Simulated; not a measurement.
# How fast states decay through YCuTe2

Aim: the decay constants that govern tunnelling through YCuTe2.

Method: PBE DFT, plane waves, PAW files, in the first sound run; inputs show where later runs differ.

This is a report of a sequence of runs, with most program output left out.

### Step 1. The structure

The structure is trigonal, space group P3m1 (No. 156). Conventional cell: a = 4.358 Å, b = 4.358 Å, c = 6.901 Å, α = 90.00°, β = 90.00°, γ = 120.00°. Y has 6 Te at 3.03 to 3.15 Å nearest. Nearest to Cu lie 4 Te at 2.61 to 2.62 Å. Nearest to Te lie 1 Cu at 2.62 Å and 3 Y at 3.03 Å. Nearest to Te lie 3 Cu at 2.61 Å and 3 Y at 3.15 Å. Farther neighbours and most contacts between anions are not listed.

### Step 2. Band edges

The energy window and the wavevectors of the next steps follow from the band edges, so these are searched first, off the mesh as well.

input.yaml

```yaml
crystal:
  lattice:
    - [4.3582038141, 0.0, 0.0]
    - [-2.1791019071, 3.7743152179, 0.0]
    - [0.0, 0.0, 6.9005690017]
  atoms:
    - { symbol: "Y", position: [0.0, 0.0, 0.990561] }
    - { symbol: Cu, position: [0.3333333333, 0.6666666667, 0.365326] }
    - { symbol: Te, position: [0.3333333333, 0.6666666667, 0.745139] }
    - { symbol: Te, position: [0.6666666667, 0.3333333333, 0.264974] }
kpoints:
  mp_grid: { grid: [6, 6, 4] }
  band_path: { path: [VBM, CBM], npoints: 30 }
scf:
  occupations: { method: fixed }
hamiltonian:
  xc: pbe
output:
  eigenvalues: true
```

Run with:

```bash
> dft run input.yaml --threads 2 --pin off --max-ram 4096MiB --backend cpu --events-out ev --progress --plain --runs-dir out
```

Wall time 57 s (2 threads of Arm Neoverse N1, shared host); peak memory 0.38 GiB.

This step gave:

```
free energy         : -24437.3409 eV
Fermi energy        : 9.524 eV
gap on the k-mesh   : 0.5751 eV
gap on path         : 0.5751 eV, by band count; negative where bands overlap
direct gap on path  : 1.256 eV
edge places on path : 0, 0.9487 1/A along the path
```

The electronic bands at the labelled points (eV, zero at the Fermi level (highest filled level under fixed occupations); v1 is the highest filled band, c1 the lowest empty one):

| point | v4 | v3 | v2 | v1 | c1 | c2 | c3 | c4 |
| --- | --- | --- | --- | --- | --- | --- | --- | --- |
| VBM | -1.72 | -0.02 | -0.02 | 0.00 | 1.26 | 1.50 | 1.50 | 1.51 |
| halfway | -1.84 | -1.49 | -1.33 | -1.14 | 0.98 | 1.93 | 2.32 | 3.22 |
| CBM | -2.21 | -2.20 | -1.02 | -0.81 | 0.58 | 2.24 | 2.75 | 2.90 |

The searched edges give 0.575 eV, as on the mesh.

### Step 3. Decaying states in the gap

This step: PBE DFT, plane waves, PAW files; complex bands by layer matching along the plane's normal.

The same crystal is laid in a cell whose first two vectors span the (001) plane (indices of the standard conventional cell, whose axes can be ordered otherwise than in the bulk input). At fixed energy and wavevector in the plane the solver finds all kz, real and complex. A few wavevectors are listed, (0, 0), (-0.5, -0.5) and (0.5, 0) in units of the plane's reciprocal vectors; the slowest state needn't be among them.

input.yaml

```yaml
crystal:
  lattice:
    - [4.3582038141, 0.0, 0.0]
    - [2.1791019071, 3.7743152179, 0.0]
    - [0.0, 0.0, 6.9005690017]
  atoms:
    - { symbol: "Y", position: [0.0, 0.0, 0.990561] }
    - { symbol: Cu, position: [0.3333333333, 0.3333333333, 0.365326] }
    - { symbol: Te, position: [0.3333333333, 0.3333333333, 0.745139] }
    - { symbol: Te, position: [0.6666666667, 0.6666666667, 0.264974] }
kpoints:
  mp_grid: { grid: [6, 6, 4] }
scf:
  occupations: { method: fixed }
hamiltonian:
  xc: pbe
output:
  eigenvalues: true
  transmission:
    leads: [[0, 0]]
    kpoints: [[0.0, 0.0], [-0.5, -0.5], [0.5, 0.0]]
    e_range: [-1.0, 1.58]
    de: 0.06
```

Run time: 70 s. Hardware: 2 threads; peak memory 0.47 GiB; 74 s of CPU time.

This step gave:

* level to which the leads are filled: 0.2876 eV from the Fermi level
* decay constant at the filling level, zone centre: 0.08384 Å⁻¹
* decay constant at the filling level, slowest listed point: 0.0838 Å⁻¹

K parallel (0, 0); values up to 1.5 1/Å, a degenerate pair printed once or twice; energies at which all values exceed this have no row. Table of Im kz of the slowest decaying states by energy, zero at the highest filled level on the SCF mesh:

| energy (eV) | decay 1 (Å⁻¹) | decay 2 (Å⁻¹) | decay 3 (Å⁻¹) | decay 4 (Å⁻¹) |
| --- | --- | --- | --- | --- |
| -1.00 | 0.184 | 0.835 | 0.867 | 1.18 |
| -0.82 | 0.164 | 0.833 | 0.853 | - |
| -0.64 | 0.106 | 0.829 | 0.839 | 1.13 |
| -0.46 | 0.824 | 0.825 | 1.02 | - |
| -0.28 | 0.813 | 0.817 | 0.948 | - |
| -0.10 | 0.802 | 0.807 | 0.890 | - |
| 0.02 | 0.0255 | 0.0802 | 0.796 | 0.800 |
| 0.08 | 0.0498 | 0.123 | 0.794 | 0.795 |
| 0.32 | 0.0908 | 0.209 | 0.772 | 0.773 |
| 0.50 | 0.105 | 0.243 | 0.723 | 0.745 |
| 0.68 | 0.112 | 0.265 | 0.670 | 0.699 |
| 0.86 | 0.113 | 0.280 | 0.611 | 0.612 |
| 1.04 | 0.109 | 0.288 | 0.451 | 0.540 |
| 1.22 | 0.132 | 0.291 | 0.442 | 0.916 |
| 1.40 | 0.0541 | 0.238 | 0.289 | 0.347 |
| 1.58 | 0.282 | 0.385 | 0.835 | - |

K parallel (0, 0). The Re kz of states that move upwards by energy, zero at the highest filled level on the SCF mesh:

| energy (eV) | channel 1 (Å⁻¹) | channel 2 (Å⁻¹) | channel 3 (Å⁻¹) |
| --- | --- | --- | --- |
| -1.00 | -0.252 | - | - |
| -0.94 | -0.239 | - | - |
| -0.82 | -0.214 | - | - |
| -0.76 | -0.202 | - | - |
| -0.64 | -0.179 | - | - |
| -0.58 | -0.167 | - | - |
| -0.46 | -0.338 | -0.338 | -0.143 |
| -0.40 | -0.299 | -0.299 | -0.131 |
| -0.28 | -0.230 | -0.230 | -0.105 |
| -0.22 | -0.196 | -0.196 | -0.0915 |
| -0.10 | -0.117 | -0.117 | -0.0593 |
| -0.04 | -0.0565 | -0.0565 | -0.0367 |
| 0.02 | - | - | - |
| 0.08 | - | - | - |
| 0.14 | - | - | - |
| 0.26 | - | - | - |
| 0.32 | - | - | - |
| 0.44 | - | - | - |
| 0.50 | - | - | - |
| 0.62 | - | - | - |
| 0.68 | - | - | - |
| 0.80 | - | - | - |
| 0.86 | - | - | - |
| 0.98 | - | - | - |
| 1.04 | - | - | - |
| 1.16 | - | - | - |
| 1.22 | -0.174 | - | - |
| 1.34 | - | - | - |
| 1.40 | - | - | - |
| 1.52 | 0.0180 | - | - |
| 1.58 | 0.0489 | - | - |

K parallel (-0.5, -0.5); values up to 1.5 1/Å, a degenerate pair printed once or twice; energies at which all values exceed this have no row. Table of Im kz of the slowest decaying states by energy, zero at the highest filled level on the SCF mesh:

| energy (eV) | decay 1 (Å⁻¹) | decay 2 (Å⁻¹) | decay 3 (Å⁻¹) | decay 4 (Å⁻¹) |
| --- | --- | --- | --- | --- |
| -1.00 | 0.0682 | 0.419 | 0.990 | 1.05 |
| -0.88 | 0.174 | 0.423 | 0.854 | 1.09 |
| -0.82 | 0.204 | 0.424 | 0.818 | 1.10 |
| -0.70 | 0.0774 | 0.250 | 0.425 | 0.761 |
| -0.58 | 0.108 | 0.283 | 0.424 | 0.716 |
| -0.46 | 0.127 | 0.309 | 0.422 | 0.677 |
| -0.40 | 0.135 | 0.320 | 0.421 | 0.659 |
| -0.28 | 0.147 | 0.339 | 0.417 | 0.624 |
| -0.16 | 0.155 | 0.354 | 0.412 | 0.591 |
| -0.10 | 0.158 | 0.361 | 0.409 | 0.574 |
| 0.02 | 0.161 | 0.372 | 0.401 | 0.541 |
| 0.14 | 0.161 | 0.381 | 0.392 | 0.507 |
| 0.26 | 0.155 | 0.382 | 0.389 | 0.470 |
| 0.32 | 0.149 | 0.376 | 0.391 | 0.450 |
| 0.44 | 0.127 | 0.362 | 0.396 | 0.405 |
| 0.56 | 0.0522 | 0.345 | 0.347 | 0.399 |
| 0.68 | 0.224 | 0.329 | 0.401 | 1.03 |
| 0.74 | 0.171 | 0.319 | 0.402 | 1.03 |
| 0.86 | 0.251 | 0.300 | 0.402 | 1.02 |
| 0.98 | 0.281 | 0.285 | 0.400 | 1.01 |
| 1.04 | 0.272 | 0.296 | 0.399 | 1.00 |
| 1.16 | 0.257 | 0.310 | 0.396 | 0.989 |
| 1.28 | 0.243 | 0.318 | 0.392 | 0.976 |
| 1.40 | 0.231 | 0.322 | 0.387 | 0.961 |
| 1.46 | 0.225 | 0.322 | 0.384 | 0.953 |
| 1.58 | 0.212 | 0.321 | 0.377 | 0.937 |

K parallel (0.5, 0); values up to 1.5 1/Å, a degenerate pair printed once or twice; energies at which all values exceed this have no row. Im kz of the slowest decaying states against energy, zero at the highest filled level on the SCF mesh:

| energy (eV) | decay 1 (Å⁻¹) | decay 2 (Å⁻¹) | decay 3 (Å⁻¹) | decay 4 (Å⁻¹) |
| --- | --- | --- | --- | --- |
| -1.00 | 0.0682 | 0.419 | 0.990 | 1.05 |
| -0.88 | 0.174 | 0.423 | 0.854 | 1.09 |
| -0.76 | 0.0534 | 0.229 | 0.424 | 0.788 |
| -0.64 | 0.0943 | 0.267 | 0.425 | 0.738 |
| -0.46 | 0.127 | 0.309 | 0.422 | 0.677 |
| -0.34 | 0.142 | 0.330 | 0.419 | 0.641 |
| -0.22 | 0.152 | 0.347 | 0.414 | 0.607 |
| -0.10 | 0.158 | 0.361 | 0.409 | 0.574 |
| 0.02 | 0.161 | 0.372 | 0.401 | 0.541 |
| 0.14 | 0.161 | 0.381 | 0.392 | 0.507 |
| 0.32 | 0.149 | 0.376 | 0.391 | 0.450 |
| 0.44 | 0.127 | 0.362 | 0.396 | 0.405 |
| 0.56 | 0.0522 | 0.345 | 0.347 | 0.399 |
| 0.68 | 0.224 | 0.329 | 0.401 | 1.03 |
| 0.80 | 0.223 | 0.310 | 0.402 | 1.02 |
| 0.92 | 0.270 | 0.290 | 0.401 | 1.01 |
| 1.04 | 0.272 | 0.296 | 0.399 | 1.00 |
| 1.22 | 0.250 | 0.315 | 0.394 | 0.983 |
| 1.34 | 0.237 | 0.321 | 0.390 | 0.968 |
| 1.46 | 0.225 | 0.322 | 0.384 | 0.953 |
| 1.58 | 0.212 | 0.321 | 0.377 | 0.937 |

At the listed wavevectors the last open channel is at -0.04 eV and the next at +0.62 eV on the grid. At +0.26 eV, the grid energy nearest the filling level (the middle of the gap on the SCF mesh), the slowest state at the listed wavevectors decays with κ = 0.0838 Å⁻¹, its amplitude falling by e over 12 Å. Through 1 nm of this crystal that state's transmission falls by exp(−2 × 0.0838 Å⁻¹ × 10 Å) = 0.19.

### Step 4. Decay over the two-dimensional zone

The listed points could miss the slowest state, so one energy near mid-gap is solved on a mesh of 12×12.

input.yaml: that of step 3 with these lines changed.

```diff
@@ -18,6 +18,2 @@
   eigenvalues: true
-  transmission:
-    leads: [[0, 0]]
-    kpoints: [[0.0, 0.0], [-0.5, -0.5], [0.5, 0.0]]
-    e_range: [-1.0, 1.58]
-    de: 0.06
+  transmission: { leads: [[0, 0]], kmesh: [12, 12], e_range: [0.29, 0.3], de: 0.05 }
```

The job ended after 37 s (2 threads; peak memory 0.53 GiB).

Numbers from this step:

```yaml
least_decay_constant_on_the_mesh: 0.0875 Å⁻¹
```

Slowest decay constant (1/Å; 0 where a channel is open) over k1 and k2. At 0.2900 eV from the Fermi level.

Ten even steps from '_' (0.087) to '@' (0.297):
```
==++####++==--==%%%%==--
**######**==--**@@**--==
%%####%%%%**==****==**%%
**++**%%@@**------**@@%%
======****--....--****==
------==--..__..--==----
====****--....--****====
**%%@@**------**@@%%**++
%%%%**==****==**%%%%####
**==--**@@**--==**######
==--==%%%%==--==++####++
--==**%%**==--==**%%**==
```
Columns: k1 (b1) from -0.5 to 0.417; rows upwards: k2 (b2) from -0.5 to 0.417.

The least value on the mesh is 0.0875 Å⁻¹ at +0.29 eV. At that energy the listed points give about 0.0873 Å⁻¹ by interpolation, so the mesh holds no clearly slower state.

### Step 5. Band edges at another level, cutoff 1251.72 eV

This step: PBE DFT, plane waves, norm-conserving files.

The edges again with norm-conserving files, at the same atoms. Against that run the cutoff is 1252 eV against 420.

input.yaml

```yaml
crystal:
  lattice:
    - [4.3582038141, 0.0, 0.0]
    - [-2.1791019071, 3.7743152179, 0.0]
    - [0.0, 0.0, 6.9005690017]
  atoms:
    - { symbol: "Y", position: [0.0, 0.0, 0.990561] }
    - { symbol: Cu, position: [0.3333333333, 0.6666666667, 0.365326] }
    - { symbol: Te, position: [0.3333333333, 0.6666666667, 0.745139] }
    - { symbol: Te, position: [0.6666666667, 0.3333333333, 0.264974] }
kpoints:
  mp_grid: { grid: [6, 6, 4] }
  band_path: { path: [VBM, CBM], npoints: 30 }
scf:
  occupations: { method: fixed }
hamiltonian:
  xc: pbe
  pseudopotentials: { kind: nc }
output:
  eigenvalues: true
```

Elapsed: 4.3 min, on 2 threads; peak memory 0.7 GiB; 7.7 min of CPU time.

This step gave:

```yaml
free_energy: -12204.1323 eV
fermi_energy: 9.688 eV
gap_on_the_k_mesh: 0.5749 eV
gap_on_path: 0.5749 eV, by band count; negative where bands overlap
direct_gap_on_path: 1.260 eV
```

The electronic bands at the labelled points (eV, zero at the Fermi level (highest filled level under fixed occupations); v1 is the highest filled band, c1 the lowest empty one):

| point | v4 | v3 | v2 | v1 | c1 | c2 | c3 | c4 |
| --- | --- | --- | --- | --- | --- | --- | --- | --- |
| VBM | -1.72 | -0.02 | -0.02 | 0.00 | 1.26 | 1.50 | 1.50 | 1.51 |
| halfway | -1.85 | -1.49 | -1.33 | -1.14 | 0.98 | 1.93 | 2.32 | 3.22 |
| CBM | -2.21 | -2.20 | -1.02 | -0.81 | 0.57 | 2.25 | 2.76 | 2.90 |

The searched edges give 0.575 eV, as on the mesh.

### Step 6. Complex bands at another level, cutoff 1251.72 eV

This step: PBE DFT, plane waves, norm-conserving files; complex bands by layer matching along the plane's normal.

The complex bands at that level, over its own gap, at (0, 0) and (-0.5, -0.5).

input.yaml

```yaml
crystal:
  lattice:
    - [4.3582038141, 0.0, 0.0]
    - [2.1791019071, 3.7743152179, 0.0]
    - [0.0, 0.0, 6.9005690017]
  atoms:
    - { symbol: "Y", position: [0.0, 0.0, 0.990561] }
    - { symbol: Cu, position: [0.3333333333, 0.3333333333, 0.365326] }
    - { symbol: Te, position: [0.3333333333, 0.3333333333, 0.745139] }
    - { symbol: Te, position: [0.6666666667, 0.6666666667, 0.264974] }
kpoints:
  mp_grid: { grid: [6, 6, 4] }
scf:
  occupations: { method: fixed }
hamiltonian:
  xc: pbe
  pseudopotentials: { kind: nc }
output:
  eigenvalues: true
  transmission:
    leads: [[0, 0]]
    kpoints: [[0.0, 0.0], [-0.5, -0.5]]
    e_range: [-1.0, 1.57]
    de: 0.06
```

The job ended after 7.9 min (2 threads; peak memory 2.3 GiB).

This step gave:

```yaml
gap_on_the_k_mesh: 0.5750 eV
level_to_which_the_leads_are_filled: 0.2875 eV from the Fermi level
decay_constant_at_the_filling_level_zone_centre: 0.08377 Å⁻¹
```

K parallel (0, 0); values up to 1.5 1/Å, a degenerate pair printed once or twice; energies at which all values exceed this have no row. Table of Im kz of the slowest decaying states by energy, zero at the highest filled level on the SCF mesh:

| energy (eV) | decay 1 (Å⁻¹) | decay 2 (Å⁻¹) | decay 3 (Å⁻¹) | decay 4 (Å⁻¹) |
| --- | --- | --- | --- | --- |
| -1.00 | 0.184 | 0.836 | 0.868 | 1.18 |
| -0.88 | 0.174 | 0.835 | 0.858 | 1.47 |
| -0.82 | 0.164 | 0.834 | 0.853 | - |
| -0.70 | 0.132 | 0.832 | 0.844 | 1.18 |
| -0.58 | 0.0635 | 0.829 | 0.835 | 1.08 |
| -0.52 | 0.827 | 0.830 | 1.05 | - |
| -0.40 | 0.822 | 0.823 | 0.992 | - |
| -0.28 | 0.814 | 0.818 | 0.947 | - |
| -0.22 | 0.810 | 0.815 | 0.927 | - |
| -0.10 | 0.803 | 0.808 | 0.889 | - |
| 0.02 | 0.0254 | 0.0794 | 0.797 | 0.801 |
| 0.08 | 0.0497 | 0.123 | 0.795 | 0.796 |
| 0.20 | 0.0752 | 0.175 | 0.786 | 0.793 |
| 0.32 | 0.0907 | 0.209 | 0.773 | 0.773 |
| 0.44 | 0.101 | 0.233 | 0.740 | 0.756 |
| 0.50 | 0.105 | 0.243 | 0.723 | 0.746 |
| 0.62 | 0.110 | 0.259 | 0.688 | 0.718 |
| 0.74 | 0.113 | 0.271 | 0.651 | 0.677 |
| 0.80 | 0.113 | 0.276 | 0.632 | 0.648 |
| 0.92 | 0.112 | 0.283 | 0.570 | 0.589 |
| 1.04 | 0.110 | 0.288 | 0.452 | 0.540 |
| 1.10 | 0.108 | 0.290 | 0.367 | 0.512 |
| 1.22 | 0.131 | 0.292 | 0.442 | 0.913 |
| 1.34 | 0.0612 | 0.291 | 0.312 | 0.335 |
| 1.40 | 0.0538 | 0.238 | 0.289 | 0.346 |
| 1.52 | 0.160 | 0.280 | 0.377 | 0.843 |

K parallel (0, 0). The Re kz of states that move upwards by energy, zero at the highest filled level on the SCF mesh:

| energy (eV) | channel 1 (Å⁻¹) | channel 2 (Å⁻¹) | channel 3 (Å⁻¹) |
| --- | --- | --- | --- |
| -1.00 | -0.251 | - | - |
| -0.88 | -0.226 | - | - |
| -0.76 | -0.202 | - | - |
| -0.64 | -0.178 | - | - |
| -0.52 | -0.391 | -0.391 | -0.155 |
| -0.40 | -0.300 | -0.300 | -0.131 |
| -0.28 | -0.231 | -0.231 | -0.105 |
| -0.16 | -0.160 | -0.160 | -0.0765 |
| -0.04 | -0.0577 | -0.0577 | -0.0367 |
| 0.02 | - | - | - |
| 0.08 | - | - | - |
| 0.20 | - | - | - |
| 0.32 | - | - | - |
| 0.44 | - | - | - |
| 0.56 | - | - | - |
| 0.68 | - | - | - |
| 0.80 | - | - | - |
| 0.92 | - | - | - |
| 1.04 | - | - | - |
| 1.16 | - | - | - |
| 1.28 | - | - | - |
| 1.40 | - | - | - |
| 1.52 | 0.0174 | - | - |

K parallel (-0.5, -0.5); values up to 1.5 1/Å, a degenerate pair printed once or twice; energies at which all values exceed this have no row. Im kz of the slowest decaying states against energy, zero at the highest filled level on the SCF mesh:

| energy (eV) | decay 1 (Å⁻¹) | decay 2 (Å⁻¹) | decay 3 (Å⁻¹) | decay 4 (Å⁻¹) |
| --- | --- | --- | --- | --- |
| -1.00 | 0.0658 | 0.419 | 0.973 | 1.07 |
| -0.82 | 0.204 | 0.423 | 0.815 | 1.10 |
| -0.64 | 0.0947 | 0.267 | 0.424 | 0.736 |
| -0.46 | 0.128 | 0.309 | 0.422 | 0.676 |
| -0.28 | 0.147 | 0.339 | 0.417 | 0.623 |
| -0.10 | 0.158 | 0.361 | 0.408 | 0.574 |
| 0.02 | 0.162 | 0.372 | 0.401 | 0.541 |
| 0.08 | 0.162 | 0.377 | 0.397 | 0.524 |
| 0.26 | 0.155 | 0.381 | 0.388 | 0.470 |
| 0.44 | 0.127 | 0.362 | 0.396 | 0.404 |
| 0.62 | 0.300 | 0.338 | 0.400 | 1.04 |
| 0.80 | 0.224 | 0.309 | 0.402 | 1.02 |
| 0.98 | 0.280 | 0.285 | 0.400 | 1.01 |
| 1.16 | 0.257 | 0.310 | 0.396 | 0.989 |
| 1.34 | 0.237 | 0.320 | 0.390 | 0.969 |
| 1.52 | 0.219 | 0.322 | 0.381 | 0.945 |

At the listed wavevectors the last open channel is at -0.04 eV and the next at +0.62 eV on the grid. At +0.26 eV, the grid energy nearest the filling level (the middle of the gap on the SCF mesh), the slowest state at the listed wavevectors decays with κ = 0.0838 Å⁻¹, its amplitude falling by e over 12 Å; the first such run, plane (001), gave 0.0838 Å⁻¹ over as many of its listed wavevectors.

(Continued in part 2 of 2.)

[Logs are printed without paths, hosts, clocks, repeated set-up lines and the standing remarks that a program may print on its own settings, such as how far it seeks lower states.]

[Hosts, paths, dates, database ids (printed as entryN), source tags and the programs' standing remarks are cut or masked in the printed files.]
